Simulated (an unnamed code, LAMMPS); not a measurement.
# How settings change the result for liquid mixture of tetramethylsilane and dimethyl sulfoxide at 300 K (95 atoms)

One fixed geometry of liquid mixture of tetramethylsilane and dimethyl sulfoxide at 300 K (95 atoms) is solved on a ladder of settings. A setting counts as converged where the r.m.s. difference of forces stays under 1 % of the r.m.s. force.

Main program and level: unnamed code; Kohn-Sham DFT, PBE+D3(BJ), PAW (set soft_2), plane waves.

## 1. Starting point

The cell holds 95 atoms: 22 C, 5 Si, 66 H, 1 S and 1 O. Cell: a = 10.756 Å, b = 10.756 Å, c = 10.756 Å, α = 90.0°, β = 90.0°, γ = 90.0°. 5 tetramethylsilane, 1 dimethyl sulfoxide placed at random, at 0.693 g/cm³; overlaps pushed apart, then 10 ps at 450 K with MMFF94 bonds, angles, torsions, charges and radii (Halgren, J. Comput. Chem. 17, 490 (1996)) in harmonic and 12-6 forms. Snapshot after 20 ps at 300 K and fixed volume.

Limits known from the start: The network of contacts between molecules at the start is that of the classical potential that made the cell, and needn't be the one that DFT or experiment would give. The density was typed from a rule of thumb and may lie off the real one at this temperature. Only the Γ point is sampled in the main run, in a cell whose shortest periodic width is 11 Å.

## 2. How the cell was made

A classical potential makes the cell.

This step: classical MD, MMFF94 bonds, angles, torsions, charges and radii (Halgren, J. Comput. Chem. 17, 490 (1996)) in harmonic and 12-6 forms (LAMMPS 22 Jul 2025 - Update 4).

File in.lmp:

```
# liquid mixture of tetramethylsilane and dimethyl sulfoxide
units real
atom_style full
boundary p p p
bond_style harmonic
angle_style harmonic
dihedral_style opls
improper_style harmonic
special_bonds lj 0 0 0.5 coul 0 0 0.75
read_data data.lmp
neigh_modify delay 0 every 1 check yes one 4000
comm_modify cutoff 12.0
timestep 0.5
thermo_style custom step time temp pe press density
thermo_modify norm yes
# push overlapping molecules apart
pair_style soft 2.6
pair_coeff * * 0.0
variable a equal ramp(1,60)
fix ad all adapt 1 pair soft a * * v_a
velocity all create 450 679610 mom yes dist gaussian
fix lim all nve/limit 0.03
fix lan all langevin 450 450 50 679611 zero yes
thermo 1000
run 3000 post no
unfix ad
pair_style lj/cut/coul/long 9.0
pair_modify mix arithmetic tail yes
pair_coeff 1 1 0.0678 3.3680   # C
pair_coeff 2 2 0.2508 4.1360   # Si
pair_coeff 3 3 0.0216 2.5400   # H
pair_coeff 4 4 0.2681 3.6400   # S
pair_coeff 5 5 0.0763 2.9870   # O
kspace_style pppm 1.0e-4
# [... 17 lines left out ...]
compute msd all msd com yes
thermo 5000
fix md all nvt temp 300 300 100
run 20000 post no
print "== T300: mean square displacement over the hold $(c_msd[4]:%.2f) A^2"
unfix md
uncompute msd
write_dump all custom T300.dump id type xs ys zs modify sort id
```

Command:

```
lmp -in in.lmp -log none -nocite
```

Numbers of over 12 decimals in the logs are rounded to 6 here.

What it wrote:

```text
LAMMPS (22 Jul 2025 - Update 4)
Reading data file ...
  orthogonal box = (0 0 0) to (10.75553 10.75553 10.75553)
  95 atoms
  orthogonal box = (0 0 0) to (10.75553 10.75553 10.75553)
  89 bonds
  165 angles
  192 dihedrals
WARNING: Bond/angle/dihedral extent > half of periodic box length
   Step          Time           Temp          PotEng         Press         Density
         0   0              450            0.56970415    -6617.9521      0.69300036
      1000   500            416.37926      1.43339        11161.414      0.69300036
      2000   1000           392.02735      1.3099382      21480.554      0.69300036
      3000   1500           417.82049      1.5490939      6345.6926      0.69300036
WARNING: Bond/angle/dihedral extent > half of periodic box length
PPPM initialization ...
  G vector (1/distance) = 0.27256714
  grid = 5 5 5
  estimated relative force accuracy = 6.5822875e-06
WARNING: Bond/angle/dihedral extent > half of periodic box length
   Step          Time           Temp          PotEng         Press         Density
      3000   1500           417.82049      1.0649946      225.42536      0.69300036
[... 17 lines left out ...]
WARNING: Bond/angle/dihedral extent > half of periodic box length
   Step          Time           Temp          PotEng         Press         Density
      2000   1000           450.24366      0.89282144    -751.49011      0.69300036
[... 5 lines left out ...]
WARNING: Bond/angle/dihedral extent > half of periodic box length
WARNING: Bond/angle/dihedral extent > half of periodic box length
   Step          Time           Temp          PotEng         Press         Density
[... 4 lines left out ...]
WARNING: Bond/angle/dihedral extent > half of periodic box length
WARNING: Bond/angle/dihedral extent > half of periodic box length
   Step          Time           Temp          PotEng         Press         Density
[... 2 lines left out ...]
     25000   24000          296.37756      0.42860692     1169.6568      0.69300036
     30000   29000          284.60355      0.39398696     1006.098       0.69300036
     35000   34000          315.32474      0.45874298    -1494.5642      0.69300036
     37000   36000          304.35282      0.48541879     7629.2665      0.69300036
WARNING: Bond/angle/dihedral extent > half of periodic box length
== T300: mean square displacement over the hold 18.07 A^2
```

The input also reads data.lmp (atoms, bonds and types; not printed here).

## 3. Plane-wave single point

This run is the reference for what follows, at a cutoff of 420 eV.

File input.yaml:

```yaml
crystal:
  lattice:
    - [10.75553, 0.0, 0.0]
    - [0.0, 10.75553, 0.0]
    - [0.0, 0.0, 10.75553]
  atoms:
    - { symbol: C, position: [0.72646, 0.84, 0.76147] }
    - { symbol: Si, position: [0.62021, 0.96459, 0.81106] }
    - { symbol: C, position: [0.6343, 0.09459, 0.6936] }
    - { symbol: C, position: [0.64614, 0.01636, 0.96756] }
    - { symbol: C, position: [0.47146, 0.88199, 0.80264] }
    - { symbol: H, position: [0.70866, 0.76249, 0.8224] }
    - { symbol: H, position: [0.81951, 0.87289, 0.77937] }
    - { symbol: H, position: [0.72131, 0.80634, 0.66291] }
    - { symbol: H, position: [0.56263, 0.16842, 0.71075] }
    - { symbol: H, position: [0.61801, 0.06685, 0.60002] }
    - { symbol: H, position: [0.72505, 0.13821, 0.68776] }
    - { symbol: H, position: [0.61282, 0.94195, 0.02926] }
    - { symbol: H, position: [0.73727, 0.02704, 0.0096] }
    - { symbol: H, position: [0.5987, 0.10308, 0.99229] }
    - { symbol: H, position: [0.46483, 0.82412, 0.88729] }
    - { symbol: H, position: [0.45576, 0.82926, 0.71818] }
    - { symbol: H, position: [0.39024, 0.93564, 0.80811] }
    - { symbol: C, position: [0.28997, 0.79454, 0.28257] }
    - { symbol: Si, position: [0.39741, 0.87081, 0.38567] }
    - { symbol: C, position: [0.48227, 0.74026, 0.43858] }
    - { symbol: C, position: [0.32676, 0.94305, 0.5203] }
    - { symbol: C, position: [0.49722, 0.97531, 0.29868] }
    - { symbol: H, position: [0.29594, 0.83438, 0.185] }
    - { symbol: H, position: [0.18986, 0.81523, 0.30426] }
    - { symbol: H, position: [0.30655, 0.69305, 0.28106] }
    - { symbol: H, position: [0.52528, 0.68148, 0.37101] }
    - { symbol: H, position: [0.41951, 0.68216, 0.48644] }
    - { symbol: H, position: [0.56352, 0.75615, 0.49758] }
    - { symbol: H, position: [0.2502, 0.99825, 0.49507] }
    - { symbol: H, position: [0.30278, 0.87141, 0.58746] }
    - { symbol: H, position: [0.39452, 0.01018, 0.56367] }
    - { symbol: H, position: [0.58249, 0.9921, 0.35022] }
    - { symbol: H, position: [0.46342, 0.0708, 0.2692] }
    - { symbol: H, position: [0.51808, 0.94054, 0.20939] }
    - { symbol: C, position: [0.25672, 0.30319, 0.65009] }
    - { symbol: Si, position: [0.2995, 0.37711, 0.4994] }
    - { symbol: C, position: [0.26997, 0.26875, 0.36694] }
    - { symbol: C, position: [0.45815, 0.41507, 0.51537] }
    - { symbol: C, position: [0.20045, 0.51862, 0.48199] }
    - { symbol: H, position: [0.29596, 0.20849, 0.66697] }
    - { symbol: H, position: [0.16123, 0.28049, 0.64261] }
    - { symbol: H, position: [0.26092, 0.35664, 0.73683] }
    - { symbol: H, position: [0.1846, 0.21598, 0.36349] }
    - { symbol: H, position: [0.35388, 0.21449, 0.34834] }
    - { symbol: H, position: [0.2504, 0.33435, 0.29128] }
    - { symbol: H, position: [0.51507, 0.35772, 0.57585] }
    - { symbol: H, position: [0.4994, 0.40667, 0.42588] }
    - { symbol: H, position: [0.47234, 0.50831, 0.5463] }
    - { symbol: H, position: [0.17624, 0.5451, 0.38282] }
    - { symbol: H, position: [0.24343, 0.60276, 0.52412] }
    - { symbol: H, position: [0.11372, 0.50738, 0.53374] }
    - { symbol: C, position: [0.68303, 0.31795, 0.21742] }
    - { symbol: Si, position: [0.79747, 0.3722, 0.33042] }
    - { symbol: C, position: [0.75211, 0.52372, 0.38412] }
    - { symbol: C, position: [0.95117, 0.38745, 0.26536] }
    - { symbol: C, position: [0.79695, 0.27288, 0.47524] }
    - { symbol: H, position: [0.6813, 0.37739, 0.13484] }
    - { symbol: H, position: [0.59205, 0.31291, 0.25068] }
    - { symbol: H, position: [0.69961, 0.22024, 0.19099] }
    - { symbol: H, position: [0.72943, 0.5921, 0.30704] }
    - { symbol: H, position: [0.8187, 0.56884, 0.44447] }
    - { symbol: H, position: [0.67353, 0.52231, 0.44492] }
    - { symbol: H, position: [0.01516, 0.44105, 0.32496] }
    - { symbol: H, position: [0.98685, 0.29577, 0.24388] }
    - { symbol: H, position: [0.95523, 0.43374, 0.17591] }
    - { symbol: H, position: [0.82198, 0.1786, 0.46383] }
    - { symbol: H, position: [0.70439, 0.26904, 0.51463] }
    - { symbol: H, position: [0.86558, 0.30777, 0.54834] }
    - { symbol: C, position: [0.4113, 0.47684, 0.13444] }
    - { symbol: Si, position: [0.47456, 0.5039, 0.97489] }
    - { symbol: C, position: [0.34694, 0.57683, 0.88378] }
    - { symbol: C, position: [0.50787, 0.35402, 0.91762] }
    - { symbol: C, position: [0.62112, 0.60006, 0.981] }
    - { symbol: H, position: [0.44287, 0.39191, 0.17928] }
    - { symbol: H, position: [0.3121, 0.47395, 0.1302] }
    - { symbol: H, position: [0.42864, 0.55174, 0.19574] }
    - { symbol: H, position: [0.26692, 0.52635, 0.89644] }
    - { symbol: H, position: [0.37475, 0.58049, 0.78518] }
    [... 11 atom lines left out ...]
    - { symbol: H, position: [0.78867, 0.77113, 0.31277] }
    - { symbol: H, position: [0.94977, 0.80815, 0.33235] }
    - { symbol: H, position: [0.83174, 0.8968, 0.41649] }
    - { symbol: H, position: [0.00479, 0.03725, 0.3334] }
    - { symbol: H, position: [0.9923, 0.10543, 0.18066] }
    - { symbol: H, position: [0.07925, 0.97031, 0.19434] }
kpoints:
  mp_grid: { grid: [1, 1, 1] }
hamiltonian:
  xc: pbe
  dispersion: d3bj
scf:
  occupations: { method: gaussian, width: 0.05 }
output:
  forces: true
  stress: true
  populations: true
  dos:
    method: { smearing: { sigma: 0.08 } }
    de: 0.1
    projected: { site_lists: { C: [C], H: [H], O: [O], S: [S], Si: [Si] } }
  eigenvalues: true
  write_density: true
  write_potential: true
  volumetric_format: npy
```

Command:

```
dft run input.yaml --threads 4 --pin off --max-ram 8192MiB --backend cpu --events-out ev --progress --plain --runs-dir out
```

What it wrote:

```text
Engine: dft, aarch64-unknown-linux-gnu
Pseudopotentials: kind: paw
Pseudopotential: C, paw, valence charge 4, recommended cutoff 420 eV (normal), C.paw
Pseudopotential: Si, paw, valence charge 4, recommended cutoff 420 eV (normal), Si.paw
Pseudopotential: H, paw, valence charge 1, recommended cutoff 420 eV (normal), H.paw
Pseudopotential: S, paw, valence charge 6, recommended cutoff 420 eV (normal), S.paw
Pseudopotential: O, paw, valence charge 6, recommended cutoff 420 eV (normal), O.paw
[... 5 lines on functional and potentials left out ...]
Crystal: 95 atoms, lattice volume = 1244.215 Å³
Basis set: ecut = 420 eV, 24303 PW (Γ), exchange–correlation on 144×144×144 points (8 copies of the dense FFT grid, shifted against one another)
Bands: 188, of which v1, the nominal top of the filled ones, is band 93 counted from 1 (92 counted from 0)
Symmetry: 1 space group operations
Space group: P1 (ITA 1), of the structure as read, at distance tolerance 1.1e-4 Å
k-points: 1
[... 11 lines on functional and potentials left out ...]
Initial density: superposition of atomic densities (neutral atoms: chi_scale 0, normalization atom), corrected by the library's trained network
Initial wavefunctions: pseudopotential atomic-orbital guess
Functional: x = pbe(κ = 0.804, μ = 0.219515), c = pbe(β = 0.066725)
SCF iter   1: F=—  HF=-11235.771276 eV  |F-HF|=—  |Δ(HF+E_count)|=         —  Δρ=3.94e-3  dr2=3.36e-1  ethr=1.77e-3  ⟨swp⟩=5.0  Hψ=824  notcnv=0  defer=78
preconditioner: auto → Resta (q_TF=auto, 1.988 Å⁻¹)  ε∞=2.1  [insulator: Δε(μ)=4.168 eV  Ē_g=13.879 eV  σ=0.050 eV  W_gap=1.00  n_scr=170 (ndim 8)  ℏωp=14.3 eV  f_vac=0.322  D(μ)=0.00/eV (n_scr^D=0)  ε∞_Penn≈2.1]
SCF iter   2: F=—  HF=-11235.740366 eV  |F-HF|=—  |Δ(HF+E_count)|=   3.09e-2  Δρ=2.51e-3  dr2=8.21e-2  ethr=1.81e-4  ⟨swp⟩=3.0  Hψ=318  notcnv=0  defer=89
SCF iter   3: F=—  HF=-11235.744567 eV  |F-HF|=—  |Δ(HF+E_count)|=   4.20e-3  Δρ=1.16e-3  dr2=2.95e-2  ethr=4.41e-5  ⟨swp⟩=2.0  Hψ=198  notcnv=0  defer=89
SCF iter   4: F=—  HF=-11235.749840 eV  |F-HF|=—  |Δ(HF+E_count)|=   5.27e-3  Δρ=3.53e-4  dr2=3.15e-3  ethr=1.59e-5  ⟨swp⟩=2.0  Hψ=316  notcnv=0  defer=89
SCF iter   5: F=—  HF=-11235.751506 eV  |F-HF|=—  |Δ(HF+E_count)|=   1.67e-3  Δρ=1.27e-4  dr2=3.10e-4  ethr=1.70e-6  ⟨swp⟩=2.0  Hψ=198  notcnv=0  defer=89
SCF iter   6: F=—  HF=-11235.751576 eV  |F-HF|=—  |Δ(HF+E_count)|=   6.99e-5  Δρ=3.92e-5  dr2=2.62e-5  ethr=1.66e-7  ⟨swp⟩=2.0  Hψ=197  notcnv=0  defer=89
SCF iter   7: F=—  HF=-11235.751962 eV  |F-HF|=—  |Δ(HF+E_count)|=   3.86e-4  Δρ=1.04e-5  dr2=2.47e-6  ethr=1.41e-8  ⟨swp⟩=2.0  Hψ=280  notcnv=0  defer=89
SCF iter   8: F=—  HF=-11235.751967 eV  |F-HF|=—  |Δ(HF+E_count)|=   4.66e-6  Δρ=3.74e-6  dr2=3.38e-7  ethr=1.33e-9  ⟨swp⟩=2.0  Hψ=192  notcnv=0  defer=89
SCF iter   9: F=-11235.751968 eV  HF=-11235.751967 eV  |F-HF|=5.59e-8  |Δ(HF+E_count)|=   7.43e-7  Δρ=1.36e-6  dr2=3.92e-8  ethr=5.38e-11  ⟨swp⟩=24.0  Hψ=1912  notcnv=0
SCF 1 converged in 9 iterations: F = -11235.751968 eV  dr2 = 3.92e-8
  greatest PAW one-centre occupation: 0.877 electrons in one spin orbital (limit 2), on the O atom at site 88 (counted from 0), in its partial waves of l = 0
WARN: The output density's exchange-correlation potential varies sharply where the density is thin. Do not read a vacuum level from v_tot or v_xc, or from such a field of the output density. On a cell that repeats whose density bears no net charge and no dipole along the vacuum's axis use v_es (v_loc + v_h of the components); [...]
SCF converged after 9 iterations
Free energy (F): -11235.751968 eV
Harris-Foulkes:  -11235.751967 eV  (|F-HF|=5.59e-8)
Internal energy: -11235.751968 eV  (E = F + TS)
E sigma→0 (E₀):  -11235.751968 eV
Fermi energy:    0.166269 eV
--- Per-component energies (eV) ---
  E_band       = -1436.685241
  E_kinetic    = 3463.384576
  E_local      = -12696.319961  (includes V_loc(G=0)·N_el)
  E_nonlocal   = 923.732221
  E_hartree    = 4824.429716
  E_xc         = -2121.955366
  E_vxc        = -2519.585373  (∫ρ·V_xc dr)
  E_paw        = -5551.920793  (= ΣΔE_a)
  E_vpaw       = -256.660159  (= ΣTr[D̂ρ^β])
  E_aug_tail   = -0.087886  (compensation charges beyond the density's cutoff)
  E_ewald      = -72.748767
  E_disp       = -4.265707  (pairwise vdW)
  E_smearing   = -0.000000  (= −TS)
  E_closure    = 0.000000  (closes the sum)
  Σ components = -11235.751968   (vs F -11235.751968, Δ=0.00e0)
--- Forces (eV/Å), atoms counted from 1 ---
  atom   1  C      0.50946109    -0.18092868    -0.75239275
  atom   2  Si     0.22693484     0.16140123    -2.34773573
  atom   3  C     -0.89839470     0.83377391     0.90990378
  atom   4  C      0.10315034     0.25351177     2.05236466
  atom   5  C     -0.27042017    -0.56484400     0.68065041
  atom   6  H      0.14966262    -0.61351086     0.24976418
  atom   7  H      0.84903217    -0.08592401     0.03213890
  atom   8  H     -0.18040265     0.41323076     0.66654035
  atom   9  H      0.56588656    -0.29757549     0.04410239
  atom  10  H     -0.36021834    -0.75352933    -1.09671120
  atom  11  H      0.40544353     0.24565763     0.43502193
  atom  12  H     -0.50359129     0.01673403     0.04005593
  atom  13  H      0.74478430     0.16590118    -0.66458953
  atom  14  H     -0.36027313    -0.08197331    -0.08017609
[...]
atom  94  H     -0.15095235     1.54902660    -0.53620526
  atom  95  H     -1.51926327     0.22733817     0.66711684
  max |Σ_I F_I| component: 6.93e-5 eV/Å
--- Stress (GPa, compression-positive) ---
        4.300025       0.073339      -0.488657
        0.073339       3.678007       0.656846
       -0.488658       0.656845       2.229213
  P = ⅓ Tr σ = 3.4024 GPa (34.024 kbar)
--- Band table (eV) ---
  k-point 0: bands = ["-21.7845", "-16.2716", "-14.7099", "-14.5543", [... 172 levels ...], "8.4763", "8.5401", "8.6565", "8.6715", "8.7245", "8.7682", "8.8028", "8.8299", "8.8921", "8.9462", "9.0370", "9.0441"]
--- Löwdin populations: 95 sites ---
  site symbol       q [e]
     0      C      4.7847
     1     Si      2.7752
     2      C      4.7820
[...]
94      H      0.7959
  spilling = 0.014108 (of n_electrons = 186.000000)
```

Run time: 7.5 s. Hardware: 4 threads of Arm Neoverse V2, shared host; peak memory 1.1 GiB.

In the SCF lines HF is the Harris–Foulkes energy and dr2 the Hartree energy of the density residual, in eV; the loop may stop once dr2 is under the threshold and the program's other checks hold. Hψ counts applications of the Hamiltonian.

The program notes that the exchange-correlation potential is rough where the density is thin.

Read from the output:

```
free energy                                      : -11235.7520 eV
free energy per atom                             : -118.2711 eV/atom
SCF cycles                                       : 9
pressure                                         : 3.402 GPa
r.m.s. force component                           : 0.81 eV/Å
longest force                                    : 3.159 eV/Å
Fermi energy                                     : 0.1663 eV
gap (highest filled to lowest empty level) : 4.127 eV
spilling of the projection                       : 0.01411
```

The r.m.s. force component of 0.81 eV/Å and the pressure of 3.4 GPa set the scale for the differences below.

(Part 1 of 3 ends here.)

[Logs are printed without paths, hosts, clocks, repeated set-up lines and the standing remarks that a program may print on its own settings, such as how far it seeks lower states.]

[Hosts, paths, dates, database ids (printed as entryN), source tags and the programs' standing remarks are cut or masked in the printed files.]

[The MMFF94 radii named for the starting cell were scaled by 0.96; in molecules described by MMFF94, hydrogen bound to N, O or S took a small fixed 12-6 site in their place.]
